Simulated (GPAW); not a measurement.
## GaP: what the settings do to the optical spectrum

How far do the settings move the optical read-outs of GaP?

Method: DFT, PBE, plane-wave PAW (GPAW data sets), scalar-relativistic, RPA, optical limit, in GPAW 26.7.0.

### 1. Starting point

The structure is cubic, space group F-43m (No. 216). Conventional cell: a = 5.451 Å, b = 5.451 Å, c = 5.451 Å, α = 90.00°, β = 90.00°, γ = 90.00°. Nearest to Ga lie 4 P at 2.36 Å. P has 4 Ga at 2.36 Å nearest. Farther neighbours are not listed.

As a file:

```cif
data_structure
_symmetry_space_group_name_H-M 'F-43m'
_symmetry_Int_Tables_number 216
_cell_length_a 5.4505
_cell_length_b 5.4505
_cell_length_c 5.4505
_cell_angle_alpha 90.000
_cell_angle_beta 90.000
_cell_angle_gamma 90.000
_cell_volume 161.92
loop_
_atom_site_label
_atom_site_type_symbol
_atom_site_symmetry_multiplicity
_atom_site_Wyckoff_symbol
_atom_site_fract_x
_atom_site_fract_y
_atom_site_fract_z
_atom_site_occupancy
Ga1 Ga 4 a 0.00000 0.00000 0.00000 1
P1 P 4 c 0.25000 0.25000 0.25000 1
```

### 2. Bands for the response

The response needs many more empty bands than the density does.

This step: DFT, PBE, plane-wave PAW (GPAW data sets), scalar-relativistic, bands at fixed density (GPAW 26.7.0).

The input, nscf.py:

```python
from ase.dft.bandgap import bandgap
from gpaw import GPAW, FermiDirac

calc = GPAW('gs.gpw').fixed_density(kpts={'size': (13, 13, 13), 'gamma': True}, nbands=34, convergence={'bands': 28},
                                    occupations=FermiDirac(0.001), txt='nscf.txt')
print('gap (eV)', bandgap(calc, output=None)[0])
print('direct gap (eV)', bandgap(calc, direct=True, output=None)[0])
print('top band over the Fermi level (eV)', min(calc.get_eigenvalues(kpt=k)[27] for k in range(len(calc.get_ibz_k_points()))) - calc.get_fermi_level())
calc.write('full.gpw', mode='all')
```

Started as:

```bash
$ OMP_NUM_THREADS=1 python nscf.py
```

Numbers of over 12 decimals in the logs are rounded to 6 here.

The program printed:

```text
Diagonalizing LCAO Hamiltonian
Converting LCAO to pw mode
convergence criteria:
- Maximum integral of absolute [eigenst]ate change: 4e-08 eV^2 / valence electron
maximum number of iterations: 150

SCF iterations
|iter     |      energy | eigst |  dens |
|iter:   1||             | +3.62 |       |
|iter:   2||             | +1.86 |       |
|iter:   3||             | -0.20 |       |
[...]
|iter:   7||             | -6.36 |       |
|iter:   8||             | -7.21 |       |
|iter:   9||             | -7.92c|       |
SCF steps: 9
  __  _  _
 | _ |_)|_||  |
 |__||  | ||/\| - 26.7.0

Versions:
  Python: 3.12.14
  ASE:    3.29.0
  Numpy:  2.5.5
  Scipy:  1.18.1
  Libxc:  7.0.0

Input parameters:
  mode=PW(ecut=550.0),
  convergence={'bands': 28},
  gpts=array([21, 21, 21]),
  kpts=MonkhorstPack(size=(13, 13, 13), gamma=True),
  maxiter=150,
  nbands=34,
  occupations=Occupations(name='fermi-dirac', width=0.001, fixmagmom=False),
  parallel={},
  xc=XC(name='PBE')

--- standard output ---
gap (eV) 1.633598
direct gap (eV) 1.894894
top band over the Fermi level (eV) 28.831290
```

Wall time 61 s (1 thread of Arm Neoverse V1, shared host); peak memory 0.21 GiB.

This step gave:

```
gap on the k-mesh      : 1.634 eV
direct gap on the mesh : 1.895 eV
```

### 3. Dielectric function, RPA

Local fields let the induced charge screen the field inside the cell, which as a rule lowers ε, most along directions where the density is uneven.

This step: DFT, PBE, plane-wave PAW (GPAW data sets), scalar-relativistic, RPA, optical limit (GPAW 26.7.0).

The input, df.py:

```python
from gpaw.response.df import DielectricFunction

df = DielectricFunction('full.gpw', frequencies={'type': 'nonlinear', 'domega0': 0.03, 'omega2': 8},
                        ecut=70,
                        eta=0.12,
                        nbands=28,
                        txt='df.txt')
for direction in ['x']:
    df.get_dielectric_function(xc='RPA', direction=direction, filename=f'df_{direction}.csv')
```

Started as:

```bash
$ OMP_NUM_THREADS=1 python df.py
```

The program printed:

```text
Using integrator: PointIntegrator
NonLinearFrequencyDescriptor(from 0.000 to 46.548 eV, 456 points)
Nonperiodic BCs:  [False False False]
Using integrator: PointIntegrator
NonLinearFrequencyDescriptor(from 0.000 to 46.548 eV, 456 points)
Nonperiodic BCs:  [False False False]

Calculating chi0 body with:
    Ground state adapter containing:
    Number of spins: 1
    Number of kpoints: 2197
    Number of irreducible kpoints: 84
    Number of completely occupied states: 4
    Number of partially occupied states: 4

    Linear response parametrization:
    q_c: [0.0, 0.0, 0.0]
[...]
Calculating chi0 optical extensions with:
    Ground state adapter containing:
    Number of spins: 1
    Number of kpoints: 2197
    Number of irreducible kpoints: 84
    Number of completely occupied states: 4
    Number of partially occupied states: 4

    Linear response parametrization:
    Number of frequency points: 456
    Planewave cutoff: 70.0
    Number of bands: 28
    Number of planewaves: 59
    Broadening (eta): 0.12
Integrating chi0 head and wings.

Symmetries of q_c:
    Direct symmetries (Uq -> q): 24
    Indirect symmetries (TUq -> q): 24
In total 48 allowed symmetries.

84 groups of equivalent kpoints. 96.176604% reduction.

Integral kind: spectral function wings
```

It took 7.9 s on 1 thread; peak memory 0.27 GiB.

Read-outs, printed or worked out from the files:

| Quantity | Value |
| --- | --- |
| electronic dielectric constant ε∞, mean over x, y and z (by symmetry where fewer were run) | 9.401 |
| main peak of Im epsilon, first axis | 4.462 eV |

The Im ε, E ∥ x has structure finer than the step of the table below, so its rows give means over 0.5 eV, whole bins alone (the curve runs from 0 to 14.0 eV). Peaks (eV: height): 2.86: 10.1, 4.47: 21.8, 5.08: 19.6, 6.66: 8.99.

Values under the direct gap are tails of Lorentzian lines. The Im ε, E ∥ x by photon energy; means over each step:

photon energy (eV), Im ε, E ∥ x and a bar:
```
      0.5        0.1 
      1.0        0.1 
      1.5        0.3 
      2.0        1.0 #
      2.5        3.1 #####
      3.0        8.4 ##############
      3.5       10.0 ################
      4.0       13.9 #######################
      4.5       18.1 ##############################
      5.0       17.1 ############################
      5.5        9.8 ################
      6.0        7.7 #############
      6.5        7.6 #############
      7.0        4.9 ########
      7.5        3.5 ######
      8.0        2.7 ####
      8.5        2.4 ####
      9.0        2.4 ####
      9.5        1.9 ###
     10.0        1.7 ###
     10.5        1.4 ##
     11.0        1.2 ##
     11.5        1.0 ##
     12.0        0.8 #
     12.5        0.7 #
     13.0        0.6 #
     13.5        0.5 #
```

### 4. ALDA kernel with scissors of 2 eV

The adiabatic LDA kernel adds short-range exchange and correlation to the response; in crystals it binds no excitons.

This step: DFT, PBE, plane-wave PAW (GPAW data sets), scalar-relativistic, linear-response TDDFT with the ALDA kernel, optical limit (GPAW 26.7.0).

df.py, as its differences from that of step 3:

```diff
@@ -6,4 +6,5 @@
                         nbands=28,
+                        eshift=2,
                         txt='df.txt')
 for direction in ['x']:
-    df.get_dielectric_function(xc='RPA', direction=direction, filename=f'df_{direction}.csv')
+    df.get_dielectric_function(xc='ALDA', direction=direction, filename=f'df_{direction}.csv')
```

Started as:

```bash
$ OMP_NUM_THREADS=1 python df.py
```

The program printed:

```text
Using integrator: PointIntegrator
NonLinearFrequencyDescriptor(from 0.000 to 46.548 eV, 456 points)
Nonperiodic BCs:  [False False False]
Using integrator: PointIntegrator
NonLinearFrequencyDescriptor(from 0.000 to 46.548 eV, 456 points)
Nonperiodic BCs:  [False False False]

Calculating chi0 body with:
    Ground state adapter containing:
    Number of spins: 1
    Number of kpoints: 2197
    Number of irreducible kpoints: 84
    Number of completely occupied states: 4
    Number of partially occupied states: 4

    Linear response parametrization:
    q_c: [0.0, 0.0, 0.0]
[...]
Calculating chi0 optical extensions with:
    Ground state adapter containing:
    Number of spins: 1
    Number of kpoints: 2197
    Number of irreducible kpoints: 84
    Number of completely occupied states: 4
    Number of partially occupied states: 4

    Linear response parametrization:
    Number of frequency points: 456
    Planewave cutoff: 70.0
    Number of bands: 28
    Number of planewaves: 59
    Broadening (eta): 0.12
Integrating chi0 head and wings.

Symmetries of q_c:
    Direct symmetries (Uq -> q): 24
    Indirect symmetries (TUq -> q): 24
In total 48 allowed symmetries.

84 groups of equivalent kpoints. 96.176604% reduction.

Integral kind: spectral function wings
```

Wall time 9.3 s (1 thread); peak memory 0.55 GiB.

Numbers from this step:

```
electronic dielectric constant ε∞, mean over x, y and z (by symmetry where fewer were run) : 7.180
main peak of Im epsilon, first axis                                                        : 6.444 eV
```

The Im ε has structure finer than the step of the table below, so its rows give means over 0.25 eV, whole bins alone (the curve runs from 0 to 14.0 eV). Peaks (eV: height): base run 2.859: 10.1, 4.470: 21.8, 5.077: 19.6, 6.656: 8.99; ALDA kernel with scissors of 2 eV 4.840: 11.0, 6.441: 23.6, 7.041: 20.0.

The runs together. Table of Im ε by photon energy; means over each step:

```tsv
photon energy (eV)	base run	ALDA kernel with scissors of 2 eV
0.25	0.0301	0.00908
0.50	0.0623	0.0183
0.75	0.0991	0.0280
1.00	0.145	0.0384
1.25	0.208	0.0496
1.50	0.315	0.0622
1.75	0.648	0.0765
2.00	0.948	0.0933
2.25	1.47	0.113
2.50	2.94	0.138
2.75	6.83	0.170
3.00	8.11	0.213
3.25	8.89	0.275
3.50	10.1	0.387
3.75	10.5	0.739
4.00	14.0	1.06
4.25	18.0	1.65
4.50	19.7	3.29
4.75	14.6	7.60
5.00	18.4	8.97
5.25	14.5	9.97
5.50	9.31	11.4
5.75	8.86	11.9
6.00	7.77	15.9
6.25	6.11	20.2
6.50	7.80	21.1
6.75	7.63	15.9
7.00	4.54	19.3
7.25	3.57	14.0
7.50	3.57	9.19
7.75	3.36	9.00
8.00	2.63	7.79
8.25	2.45	6.35
8.50	2.39	8.10
8.75	2.55	7.24
9.00	2.38	4.36
9.25	2.16	3.51
9.50	1.85	3.55
9.75	1.63	3.28
10.00	1.67	2.61
10.25	1.82	2.44
10.50	1.41	2.43
10.75	1.10	2.57
11.00	1.27	2.40
11.25	1.15	2.13
11.50	0.998	1.85
11.75	0.890	1.65
12.00	0.832	1.72
12.25	0.707	1.81
12.50	0.759	1.38
12.75	0.691	1.11
13.00	0.596	1.28
13.25	0.525	1.13
13.50	0.556	0.971
13.75	0.535	0.874
```

ε∞ goes from 9.40 to 7.18 and the main peak goes from 4.46 to 6.44 eV, at about the same cost with the bands' step included (this step alone took 9.3 s, against 7.9 s). Kernel and scissors change together here, so their effects are mixed.

### 5. Summary of results

```json
{
 "electronic dielectric constant ε∞, mean over x, y and z (by symmetry where fewer were run) (RPA)": "9.40",
 "main peak of Im epsilon, first axis": "4.46 eV"
}
```

What this shows: ε∞ moves in “ALDA kernel with scissors of 2 eV” (-24 %). On the mesh the gap is 1.63 eV and the least direct gap 1.89 eV, so on this mesh the band edges lie at different points. In the base spectrum excitons and phonon-assisted transitions are missing; PBE gaps are as a rule too small, which pulls the onset down and ε∞ up. The sum runs over mesh points, so small or evenly spaced maxima can still be ripples of the mesh.

[Machine, clock and banner lines and Python warnings are left out of the logs.]

[Logs are printed without paths, hosts, clocks, repeated set-up lines and the standing remarks that a program may print on its own settings, such as how far it seeks lower states.]

[Hosts, paths, dates, database ids (printed as entryN), source tags and the programs' standing remarks are cut or masked in the printed files.]
